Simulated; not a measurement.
# AlN (F-43m): V_Al, q = −2

How does the lattice of AlN (F-43m) respond to V_Al at charge −2, and which states lie at the filling edge? The model is a cell of 54 host atoms with 1 Al taken out.

Main program and level: unnamed code; plane-wave PAW DFT, r2SCAN; relaxation and single points of a defect supercell at fixed charge in a uniform background.

## 1. The starting structure

The cell holds 53 atoms: 26 Al and 27 N. Its edges and angles: a = 9.408 Å, b = 9.408 Å, c = 9.408 Å, α = 60.0°, β = 60.0°, γ = 60.0°. It derives from AlN (space group F-43m). Nearest the centre at fractional (0.333, 0.667, 0.667): N18 at 1.92 Å, N35 at 1.92 Å, N34 at 1.92 Å, N30 at 1.92 Å, Al23 at 3.14 Å, Al31 at 3.14 Å, Al5 at 3.14 Å, Al13 at 3.14 Å. The cell carries charge −2.

As a file:

```xyz
53
Lattice="0.0000 6.6525 6.6525 6.6525 0.0000 6.6525 6.6525 6.6525 0.0000" Properties=species:S:1:pos:R:3 pbc="T T T"
Al    0.0000    0.0000    0.0000
N     1.1088    1.1088    1.1088
Al    2.2175    2.2175    0.0000
N     3.3263    3.3263    1.1088
Al    4.4350    4.4350    0.0000
N     5.5438    5.5438    1.1088
Al    2.2175    0.0000    2.2175
N     3.3263    1.1088    3.3263
Al    4.4350    2.2175    2.2175
N     5.5438    3.3263    3.3263
Al    6.6525    4.4350    2.2175
N     7.7613    5.5438    3.3263
Al    4.4350    0.0000    4.4350
N     5.5438    1.1088    5.5438
Al    6.6525    2.2175    4.4350
N     7.7613    3.3263    5.5438
Al    8.8700    4.4350    4.4350
N     9.9788    5.5438    5.5438
Al    0.0000    2.2175    2.2175
N     1.1088    3.3263    3.3263
Al    2.2175    4.4350    2.2175
N     3.3263    5.5438    3.3263
Al    4.4350    6.6525    2.2175
N     5.5438    7.7613    3.3263
Al    2.2175    2.2175    4.4350
N     3.3263    3.3263    5.5438
Al    4.4350    4.4350    4.4350
N     5.5438    5.5438    5.5438
Al    6.6525    6.6525    4.4350
N     7.7613    7.7613    5.5438
Al    4.4350    2.2175    6.6525
N     5.5438    3.3263    7.7613
Al    6.6525    4.4350    6.6525
N     7.7613    5.5438    7.7613
N     9.9788    7.7613    7.7613
Al    0.0000    4.4350    4.4350
N     1.1088    5.5438    5.5438
Al    2.2175    6.6525    4.4350
N     3.3263    7.7613    5.5438
Al    4.4350    8.8700    4.4350
N     5.5438    9.9788    5.5438
Al    2.2175    4.4350    6.6525
N     3.3263    5.5438    7.7613
Al    4.4350    6.6525    6.6525
N     5.5438    7.7613    7.7613
Al    6.6525    8.8700    6.6525
N     7.7613    9.9788    7.7613
Al    4.4350    4.4350    8.8700
N     5.5438    5.5438    9.9788
Al    6.6525    6.6525    8.8700
N     7.7613    7.7613    9.9788
Al    8.8700    8.8700    8.8700
N     9.9788    9.9788    9.9788
```

The host's dielectric constants go in as inputs: 4.64 for the electrons alone, 8.51 with the ions, computed on the host (DFPT, PBEsol, on the r2SCAN cell), and a cell off the functional's own equilibrium shifts the ionic part.

The relaxed host is scaled by +1.5 % along all axes; the dielectric constants are those of the unstrained host.

The cell's shortest repeat is 9.4 Å.

The total moment is held at 1 μB.

## 2. Relaxing the atoms, r2SCAN

Each atom starts 0.05 Å or so off its site in a random direction: a symmetric start keeps its symmetry, and would miss off-centre moves and Jahn–Teller distortions. Forces are taken at one point at (¼, ¼, ¼). The cell holds 2 electrons more than the neutral one, with a uniform background that keeps it neutral on the whole. The electron count is odd, so at least one spin is unpaired; this run locks the moment at 1 μB.

File qm2_M1.relax/input.yaml:

```yaml
crystal:
  lattice:
    - [0.0, 2.2175009, 2.2175009]
    - [2.2175009, 0.0, 2.2175009]
    - [2.2175009, 2.2175009, 0.0]
  atoms:
    - { symbol: Al, position: [0.0, 0.0, 0.0] }
    - { symbol: "N", position: [0.25, 0.25, 0.25] }
  supercell: [3, 3, 3]
  defects: [{ vacancy: 34 }]
total_charge: -2
basis:
  ecutwfc: 500
  xc_grid: 2
hamiltonian:
  xc: r2scan
  pseudopotentials: { kind: paw, paw: { folder: soft_1 } }
kpoints:
  mp_grid: { grid: [1, 1, 1], shift: [0.25, 0.25, 0.25] }
magnetization:
  spin_polarized: true
  initial_magnetization: 1
  spin_locking: { lock_magnetization: hard }
scf:
  occupations: { method: fixed }
  max_iter: 80
output:
  forces: true
  charged_corrections: { epsilon: 4.64, static_epsilon: 8.51 }
relax:
  f_tol: 0.02
  max_steps: 80
  random_displacement: { amplitude: 0.05, seed: 6150 }
checkpoint:
  write: "../qm2_M1.relax.run"
  compress: false
  write_wavefunctions: true
  write_every: 100000
```

Launch:

```sh
dft run input.yaml --threads 8 --pin off --max-ram 15073MiB --backend cpu --events-out ev --progress --plain --runs-dir out
```

Numbers of over 12 decimals in the logs are rounded to 6 here.

The program printed:

```text
[... repeated set-up lines and file paths are left out, and long positions are rounded to six places ...]
Warning: This run holds its total moment fixed (magnetization.spin_locking.lock_magnetization: hard) and mixes its density by anderson or broyden (scf.mixing.algorithm, typed or taken by auto). [...]
Engine: dft, x86_64-unknown-linux-gnu
Pseudopotentials: kind: paw
Pseudopotential: Al, paw, valence charge 3, recommended cutoff 500 eV (meta_gga), soft_1/Al.paw
Pseudopotential: N, paw, valence charge 5, recommended cutoff 500 eV (meta_gga), soft_1/N.paw
Functional definition: r2SCAN
  parameter k0 = 0.174
  parameter k1 = 0.065
  parameter a1 = 4.9479
  exchange = r2scan_x(k0 = k0, k1 = k1, a1 = a1)
  correlation = r2scan_c
Crystal: 53 atoms, lattice volume = 588.824 Å³
Basis set: ecut = 500 eV, 15065 PW (Γ), exchange–correlation on 144×144×144 points (8 copies of the dense FFT grid, shifted against one another)
Bands: 161, of which v1, the nominal top of the filled ones, is band 108 counted from 1 (107 counted from 0)
Symmetry: 1 space group operations
k-points: 1
Non-local potential: Al, projectors of the file, l = 0: 2, l = 1: 2, l = 2: 1
Non-local potential: N, projectors of the file, l = 0: 2, l = 1: 2, l = 2: 1
PAW form: soft (Blöchl's): semilocal exchange-correlation on the pseudo side does not see the compensation charge
PAW frozen core: Al, regenerated for the run's functional (the file was generated under x = pbe(κ = 0.804, μ = 0.219515), c = pbe(β = 0.066725))
PAW frozen core: N, regenerated for the run's functional (the file was generated under x = pbe(κ = 0.804, μ = 0.219515), c = pbe(β = 0.066725))
PAW one-centre angular grid: Al, 302 points (default); XC on 160 Gauss nodes
PAW one-centre angular grid: N, 302 points (default); XC on 160 Gauss nodes
Initial density: superposition of atomic densities (chi_scale 0.1, normalization cell, long waves kept (reshape's long-wave potential 0.12 eV rms))
Starting moments: Σ|m| = 1 μB on 53 of 53 sites
Initial wavefunctions: pseudopotential atomic-orbital guess
Functional: x = r2scan, c = r2scan; τ floored in thin density (d = 2e-4 eV/Å³)
SCF iter   1: F=—  HF=-24518.471981 eV  |F-HF|=—  |Δ(HF+E_count)|=         —  Δρ=5.92e-2 (↑5.92e-2 ↓5.91e-2)  dr2=1.04e2  dr2_τ=3.11e0  dr2_m=3.05e-1  M=1.000 μB ∫|m|=1.019 μB  β_m=1.20  ethr=3.10e-3  ⟨swp⟩=5.0  Hψ=1060  notcnv=0  defer=98
preconditioner: auto → Resta (q_TF=auto, 2.307 Å⁻¹)  ε∞=3.4  [insulator: Δε(μ)=0.076 eV  Ē_g=14.563 eV  n_scr=112 (ndim 8)  ℏωp=22.4 eV  f_vac=0.000  ε∞_Penn≈3.4]
spin=Collinear: Resta preconditioning applied to the charge; magnetization (m = ρ↑ − ρ↓) channel mixes plain (no charge-response kernel on spin).
SCF iter   2: F=—  HF=-24499.711503 eV  |F-HF|=—  |Δ(HF+E_count)|=    1.88e1  Δρ=3.16e-2 (↑3.15e-2 ↓3.16e-2)  dr2=2.91e1  dr2_τ=2.32e-1  dr2_m=1.53e-2  M=1.000 μB ∫|m|=1.162 μB  β_m=1.20  ethr=3.10e-3  ⟨swp⟩=3.0  Hψ=565  notcnv=0  defer=102  κ⁻¹=1.0e0(r=1)
SCF iter   3: F=—  HF=-24497.380561 eV  |F-HF|=—  |Δ(HF+E_count)|=    2.33e0  Δρ=1.72e-2 (↑1.71e-2 ↓1.72e-2)  dr2=4.43e0  dr2_τ=4.56e-2  dr2_m=1.14e-2  M=1.000 μB ∫|m|=1.229 μB  β_m=1.20  ethr=3.10e-3  ⟨swp⟩=2.5  Hψ=503  notcnv=0  defer=101  κ⁻¹=6.5e-2(r=2)
SCF iter   4: F=—  HF=-24497.848220 eV  |F-HF|=—  |Δ(HF+E_count)|=   4.68e-1  Δρ=1.80e-2 (↑1.11e-2 ↓1.80e-2)  dr2=3.52e0  dr2_τ=5.01e-2  dr2_m=2.71e-1  M=1.000 μB ∫|m|=1.291 μB  β_m=1.20  ethr=2.06e-3  ⟨swp⟩=2.0  Hψ=288  notcnv=0  defer=102  κ⁻¹=4.1e-2(r=3)
SCF iter   5: F=—  HF=-24498.012062 eV  |F-HF|=—  |Δ(HF+E_count)|=   1.64e-1  Δρ=1.60e-2 (↑9.83e-3 ↓1.60e-2)  dr2=3.13e0  dr2_τ=3.25e-2  dr2_m=1.79e-1  M=1.000 μB ∫|m|=1.287 μB  β_m=1.20  ethr=1.64e-3  ⟨swp⟩=2.0  Hψ=308  notcnv=0  defer=98  κ⁻¹=2.2e-3(r=4)
SCF iter   6: F=—  HF=-24497.958204 eV  |F-HF|=—  |Δ(HF+E_count)|=   5.39e-2  Δρ=1.07e-2 (↑7.53e-3 ↓1.07e-2)  dr2=1.39e0  dr2_τ=1.84e-2  dr2_m=8.58e-2  M=1.000 μB ∫|m|=1.251 μB  β_m=1.20  ethr=1.46e-3  ⟨swp⟩=2.0  Hψ=511  notcnv=0  defer=102  κ⁻¹=7.4e-4(r=5)
SCF iter   7: F=—  HF=-24498.016688 eV  |F-HF|=—  |Δ(HF+E_count)|=   5.85e-2  Δρ=8.28e-3 (↑5.83e-3 ↓8.28e-3)  dr2=1.01e0  dr2_τ=7.83e-3  dr2_m=3.00e-2  M=1.000 μB ∫|m|=1.220 μB  β_m=1.20  ethr=6.47e-4  ⟨swp⟩=2.0  Hψ=396  notcnv=0  defer=103  κ⁻¹=6.9e-4(r=6)
SCF iter   8: F=—  HF=-24497.964759 eV  |F-HF|=—  |Δ(HF+E_count)|=   5.19e-2  Δρ=1.03e-2 (↑4.14e-3 ↓1.03e-2)  dr2=1.02e0  dr2_τ=1.73e-2  dr2_m=1.36e-1  M=1.000 μB ∫|m|=1.281 μB  β_m=1.20  ethr=4.70e-4  ⟨swp⟩=2.5  Hψ=464  notcnv=0  defer=102  κ⁻¹=6.8e-4(r=7)
SCF iter   9: F=—  HF=-24497.990189 eV  |F-HF|=—  |Δ(HF+E_count)|=   2.54e-2  Δρ=1.23e-2 (↑2.04e-3 ↓1.23e-2)  dr2=1.37e0  dr2_τ=2.70e-2  dr2_m=2.17e-1  M=1.000 μB ∫|m|=1.299 μB  β_m=1.20  ethr=4.70e-4  ⟨swp⟩=2.0  Hψ=511  notcnv=0  defer=102  κ⁻¹=6.6e-4(r=8)
SCF iter  10: F=—  HF=-24498.072922 eV  |F-HF|=—  |Δ(HF+E_count)|=   8.27e-2  Δρ=1.39e-2 (↑1.37e-3 ↓1.39e-2)  dr2=1.95e0  dr2_τ=3.00e-2  dr2_m=2.62e-1  M=1.000 μB ∫|m|=1.286 μB  β_m=1.20  ethr=4.70e-4  ⟨swp⟩=2.0  Hψ=399  notcnv=0  defer=100  κ⁻¹=6.4e-4(r=8)
SCF iter  11: F=—  HF=-24498.046629 eV  |F-HF|=—  |Δ(HF+E_count)|=   2.63e-2  Δρ=1.03e-2 (↑1.20e-3 ↓1.03e-2)  dr2=1.02e0  dr2_τ=1.56e-2  dr2_m=1.48e-1  M=1.000 μB ∫|m|=1.241 μB  β_m=1.20  ethr=4.70e-4  ⟨swp⟩=2.0  Hψ=455  notcnv=0  defer=102  κ⁻¹=1.2e-3(r=8)
SCF iter  12: F=—  HF=-24498.040347 eV  |F-HF|=—  |Δ(HF+E_count)|=   6.28e-3  Δρ=4.43e-3 (↑8.58e-4 ↓4.43e-3)  dr2=2.01e-1  dr2_τ=2.86e-3  dr2_m=2.54e-2  M=1.000 μB ∫|m|=1.219 μB  β_m=1.20  ethr=4.70e-4  ⟨swp⟩=2.0  Hψ=453  notcnv=0  defer=103  κ⁻¹=1.6e-3(r=8)
SCF iter  13: F=—  HF=-24498.042854 eV  |F-HF|=—  |Δ(HF+E_count)|=   2.51e-3  Δρ=6.97e-3 (↑5.92e-4 ↓6.97e-3)  dr2=4.91e-1  dr2_τ=6.92e-3  dr2_m=6.42e-2  M=1.000 μB ∫|m|=1.232 μB  β_m=1.20  ethr=9.35e-5  ⟨swp⟩=2.0  Hψ=319  notcnv=0  defer=103  κ⁻¹=6.0e-4(r=8)
SCF iter  14: F=—  HF=-24498.042110 eV  |F-HF|=—  |Δ(HF+E_count)|=   7.45e-4  Δρ=3.03e-3 (↑5.83e-4 ↓3.03e-3)  dr2=9.30e-2  dr2_τ=1.30e-3  dr2_m=1.13e-2  M=1.000 μB ∫|m|=1.211 μB  β_m=1.20  ethr=9.35e-5  ⟨swp⟩=2.0  Hψ=284  notcnv=0  defer=98  κ⁻¹=2.7e-4(r=8)
SCF iter  15: F=—  HF=-24498.040827 eV  |F-HF|=—  |Δ(HF+E_count)|=   1.28e-3  Δρ=1.31e-3 (↑5.13e-4 ↓1.31e-3)  dr2=1.80e-2  dr2_τ=1.99e-4  dr2_m=1.76e-3  M=1.000 μB ∫|m|=1.213 μB  β_m=1.20  ethr=4.32e-5  ⟨swp⟩=2.0  Hψ=397  notcnv=0  defer=103  κ⁻¹=1.5e-4(r=8)
SCF iter  16: F=—  HF=-24498.041689 eV  |F-HF|=—  |Δ(HF+E_count)|=   8.63e-4  Δρ=2.46e-3 (↑2.93e-4 ↓2.46e-3)  dr2=5.96e-2  dr2_τ=8.86e-4  dr2_m=8.16e-3  M=1.000 μB ∫|m|=1.222 μB  β_m=1.20  ethr=8.39e-6  ⟨swp⟩=2.5  Hψ=324  notcnv=0  defer=103  κ⁻¹=1.7e-4(r=8)
[...]
relax step   6: F+E_penalty+E_count = -24500.63792081 eV  Δ(F+E_penalty+E_count) = -7.885e-3 eV  max|allowed force component| = 1.433e-1 eV/Å  Δτ_max = 0.0133 Å  (12 SCF iters, dr2 threshold 1.48e-6 eV, accepted)
relax step   7: F+E_penalty+E_count = -24500.62980341 eV  Δ(F+E_penalty+E_count) = +8.117e-3 eV  max|allowed force component| = 2.723e-1 eV/Å  Δτ_max = 0.0295 Å  (8 SCF iters, dr2 threshold 1.93e-5 eV, rejected (line search))
relax step   8: F+E_penalty+E_count = -24500.64549048 eV  Δ(F+E_penalty+E_count) = -7.570e-3 eV  max|allowed force component| = 8.133e-2 eV/Å  Δτ_max = 0.0107 Å  (13 SCF iters, accepted)
relax step   9: F+E_penalty+E_count = -24500.64719098 eV  Δ(F+E_penalty+E_count) = -1.700e-3 eV  max|allowed force component| = 7.065e-2 eV/Å  Δτ_max = 0.0127 Å  (9 SCF iters, dr2 threshold 2.13e-6 eV, accepted)
relax step  10: F+E_penalty+E_count = -24500.64834915 eV  Δ(F+E_penalty+E_count) = -1.158e-3 eV  max|allowed force component| = 1.329e-2 eV/Å  Δτ_max = 0.0049 Å  (9 SCF iters, dr2 threshold 1.61e-6 eV, accepted)
iter 1 solved again at ethr=7.29e-11 eV; its pass at ethr=3.10e-3 eV (dr2=1.57e-7 eV) is discarded
SCF iter   1: F=—  HF=-24500.648349 eV  |F-HF|=—  |Δ(HF+E_count)|=         —  Δρ=2.79e-6 (↑2.79e-6 ↓2.70e-6)  dr2=1.57e-7  dr2_τ=1.34e-9  dr2_m=2.52e-9  M=1.000 μB ∫|m|=1.184 μB  β_m=1.20  ethr=7.29e-11  ⟨swp⟩=1.0  Hψ=760  notcnv=0  defer=98
SCF iter   2: F=-24500.648349 eV  HF=-24500.648349 eV  |F-HF|=2.08e-8  |Δ(HF+E_count)|=   2.43e-8  Δρ=2.05e-6 (↑1.97e-6 ↓2.05e-6)  dr2=8.63e-8  dr2_τ=6.06e-10  dr2_m=1.84e-10  M=1.000 μB ∫|m|=1.184 μB  ethr=4.65e-11  ⟨swp⟩=1.5  Hψ=722  notcnv=0
SCF 11 converged in 2 iterations: F = -24500.648349 eV  dr2 = 8.63e-8
relax step  11: F+E_penalty+E_count = -24500.64834917 eV  Δ(F+E_penalty+E_count) = -2.213e-8 eV  max|allowed force component| = 1.328e-2 eV/Å  Δτ_max = 0.0000 Å  (2 SCF iters, accepted)
NSCF: frozen V_eff on 1 k-points
the band table was solved once a step of the walk had ended and its energy, with any forces and stress, was formed, with the checks that follow a solve (1916 applications of the Hamiltonian). They found nothing against the state; [...]
iter 1 solved again at ethr=4.01e-11 eV; its pass at ethr=3.10e-3 eV (dr2=8.62e-8 eV) is discarded
SCF iter   1: F=—  HF=-24500.648349 eV  |F-HF|=—  |Δ(HF+E_count)|=         —  Δρ=2.05e-6 (↑1.97e-6 ↓2.05e-6)  dr2=8.62e-8  dr2_τ=6.06e-10  dr2_m=1.83e-10  M=1.000 μB ∫|m|=1.184 μB  β_m=1.20  ethr=4.01e-11  ⟨swp⟩=1.0  Hψ=900  notcnv=0
SCF iter   2: F=-24500.648349 eV  HF=-24500.648349 eV  |F-HF|=1.81e-8  |Δ(HF+E_count)|=   1.44e-8  Δρ=1.63e-6 (↑1.50e-6 ↓1.63e-6)  dr2=4.88e-8  dr2_τ=3.77e-10  dr2_m=2.02e-10  M=1.000 μB ∫|m|=1.184 μB  ethr=4.01e-11  ⟨swp⟩=3.0  Hψ=631  notcnv=0
SCF 12 converged in 2 iterations: F = -24500.648349 eV  dr2 = 4.88e-8
NSCF: frozen V_eff on 1 k-points
the band table was solved once a step of the walk had ended and its energy, with any forces and stress, was formed, with the checks that follow a solve (1311 applications of the Hamiltonian). They found nothing against the state; [...]
SCF converged after 2 iterations
Stability not checked: this state was not tested for a lower state beside it, because the mixer in use, unlike msr1, does not test its closes by its own steps (another_mixer; see scf.mixing.algorithm and scf.lower_state_search)
Magnetization: 1.0000 μB (108.0000 up, 107.0000 down)
Absolute magnetization: 1.1866 μB (∫|ρ↑−ρ↓|, with the PAW one-centre terms)
Spin contamination: 0.0081 ħ² per cell (⟨S²⟩ above its minimum at these occupations)
Per-site moments (μB) at R_I (Å): [(2.0689978393855846e-5, 0.790169), (8.550852378406524e-5, 0.793446), (1.8575662283625494e-5, 0.789943), [... 50 left out ...]
Free energy (F): -24500.648349 eV
Harris-Foulkes:  -24500.648349 eV  (|F-HF|=1.81e-8)
Internal energy: -24500.648349 eV  (E = F + TS)
E sigma→0 (E₀):  -24500.648349 eV
Fermi energy:    7.610971 (↑ 7.350810, ↓ 7.610971) eV
--- Per-component energies (eV) ---
  E_band       = 172.094833
  E_kinetic    = 4215.472931
  E_local      = -5995.076461  (includes V_loc(G=0)·N_el)
  E_nonlocal   = 1164.378174
  E_hartree    = 2212.636481
  E_xc         = -2564.080614
  E_vxc        = -3151.679196  (∫ρ·V_xc dr)
  E_paw        = -15855.033183  (= ΣΔE_a)
  E_vpaw       = -655.823199  (= ΣTr[D̂ρ^β])
  E_aug_tail   = 0.000270  (compensation charges beyond the density's cutoff)
  E_vtau       = 169.549299  (kinetic-family band-sum trace: ∫τ·v_τ [+ j·A + Jᵃ·Aᵃ] dr)
  E_ewald      = -7676.584886
  E_core_change = -2.361060  (= ΣΔE_core)
  E_smearing   = -0.000000  (= −TS)
  E_closure    = -0.000000  (closes the sum)
  E_deformation_potential = -32.047344  (in the stress; not in F)
  Σ components = -24500.648349   (vs F -24500.648349, Δ=0.00e0)
--- Forces (eV/Å), atoms counted from 1 ---
  atom   1  Al     0.00428423    -0.00111997     0.00007717
  atom   2  N      0.00042288     0.00097595     0.00006083
  [... 2 atoms left out ...]
  atom   5  Al    -0.00866323     0.00161188     0.00348138
  [... 7 atoms left out ...]
  atom  13  Al    -0.00211458     0.00509030     0.00682951
  [... 4 atoms left out ...]
  atom  18  N      0.00074472    -0.00204558    -0.00481119
  [... 4 atoms left out ...]
  atom  23  Al    -0.00623694    -0.00220537    -0.00399775
  [... 1 atom left out ...]
  atom  25  Al     0.00127420     0.00608220    -0.00636535
  [... 4 atoms left out ...]
  atom  30  N     -0.00892717     0.00704070     0.00233486
  atom  31  Al    -0.00180767    -0.00170879    -0.00014954
  [... 2 atoms left out ...]
  atom  34  N     -0.00663953     0.00140436     0.00005303
  atom  35  N     -0.00069082     0.00525204     0.00697600
  [... 16 atoms left out ...]
  atom  52  Al     0.00321439    -0.00460080    -0.00271713
  [... 1 atom left out ...]
  max |Σ_I F_I| component: 1.38e-2 eV/Å
--- Charged-cell corrections in eV (Makov–Payne, q = -2.000 e, ε = 8.510) ---
  F (periodic)     = -24500.648349  (uncorrected; the corrections below are reported, never added to it)
  E_corr1          = +1.166174  (monopole, q²α_M/2εL)
  F Makov-Payne    = -24499.482175  (F + E_corr1; no measured alignment; for a localised charge, not one spread in a band: unchecked)
  no potential alignment in this run, which stands beside a crystal: run the host's input off dft write-host-input, and read the two finished runs by dft place-levels (neither reads a slab, a wire or a sheet, whose cell leaves a vacuum)
--- Band table (eV) ---
  k-point 0 ↑: bands = ["-9.5573", "-8.8861", "-8.5671", "-8.4949", [... 153 left out ...] "16.8597", "16.8863", "17.3555", "17.7504"]
  k-point 0 ↓: bands = ["-9.5228", "-8.8341", "-8.4852", "-8.4817", [... 153 left out ...] "16.8864", "16.9160", "17.3625", "17.7548"]
--- Relaxed structure (11 steps of the walk, 10 accepted, 0 SCFs on fresh bases) ---
  F+E_penalty+E_count = -24500.64834917 eV   max|allowed force component| = 1.328e-2 eV/Å
  atoms:
    - { symbol: Al, position: [0.001148, -0.001247, -0.000835] }
    - { symbol: N, position: [0.083870, 0.083110, 0.083485] }
    [... 2 atoms left out ...]
    - { symbol: Al, position: [0.000706, 0.002813, 0.664871] }
    [... 7 atoms left out ...]
    - { symbol: Al, position: [0.000745, 0.664456, 0.003150] }
    [... 4 atoms left out ...]
    - { symbol: N, position: [0.046835, 0.761958, 0.762297] }
    [... 4 atoms left out ...]
    - { symbol: Al, position: [0.337128, -0.006783, 0.668685] }
    [... 1 atom left out ...]
    - { symbol: Al, position: [0.336710, 0.333472, -0.005195] }
    [... 4 atoms left out ...]
    - { symbol: N, position: [0.425288, 0.388756, 0.759889] }
    - { symbol: Al, position: [0.337144, 0.668264, -0.006410] }
    [... 2 atoms left out ...]
    - { symbol: N, position: [0.425370, 0.759584, 0.388983] }
    - { symbol: N, position: [0.425445, 0.759406, 0.759795] }
    [... 16 atoms left out ...]
    - { symbol: Al, position: [0.659145, 0.668647, 0.669074] }
    [... 1 atom left out ...]
```

Elapsed: 2.9 min, on 8 threads of AMD EPYC 7R43, shared host; peak memory 1.9 GiB.

Step by step:

```csv
step,energy less that of the first step (eV),largest force component (eV/Å)
1,0.0000,2.0307
2,-2.0083,1.3193
3,-2.5455,0.4143
4,-2.5805,0.1283
5,-2.5886,0.1245
6,-2.5965,0.1433
7,-2.5883,0.2723
8,-2.6040,0.0813
9,-2.6057,0.0707
10,-2.6069,0.0133
11,-2.6069,0.0133
```

Relaxation step 7 was tried and not accepted.

The atoms that moved most (Å, from the sites as typed, ahead of the random displacement):

```csv
atom,dx,dy,dz,length
N18,0.162,-0.163,-0.163,0.281
N35,0.128,0.122,0.122,0.215
N34,-0.120,-0.128,0.122,0.214
N30,-0.120,0.121,-0.128,0.213
Al52,0.030,-0.036,-0.036,0.059
Al31,-0.032,-0.019,0.037,0.052
Al23,-0.031,0.037,-0.019,0.052
Al46,0.033,-0.032,-0.023,0.051
```

The largest force component ends at 0.0133 eV/Å, within the tolerance of 0.02 eV/Å. The energy fell by 2.61 eV, counted from the randomly displaced start.

Neighbours of the ideal centre at the end:

```csv
atom,distance (Å)
N34,2.133
N30,2.135
N35,2.135
N18,2.201
Al52,3.086
Al50,3.090
Al46,3.092
Al23,3.100
Al31,3.101
Al21,3.108
Al33,3.110
Al25,3.111
Al29,3.112
Al5,3.146
Al13,3.147
Al17,3.157
```

(Part 1 of 2 ends here.)

[Logs are printed without paths, hosts, clocks, repeated set-up lines and the standing remarks that a program may print on its own settings, such as how far it seeks lower states.]

[Hosts, paths, dates, database ids (printed as entryN), source tags and the programs' standing remarks are cut or masked in the printed files.]

[A defect's name tells the site on which it was built; relaxed atoms can leave that site.]

[For some hosts the program warned that the k-mesh of the response run may be too coarse for force constants and the static dielectric constant; such warnings are not shown here.]
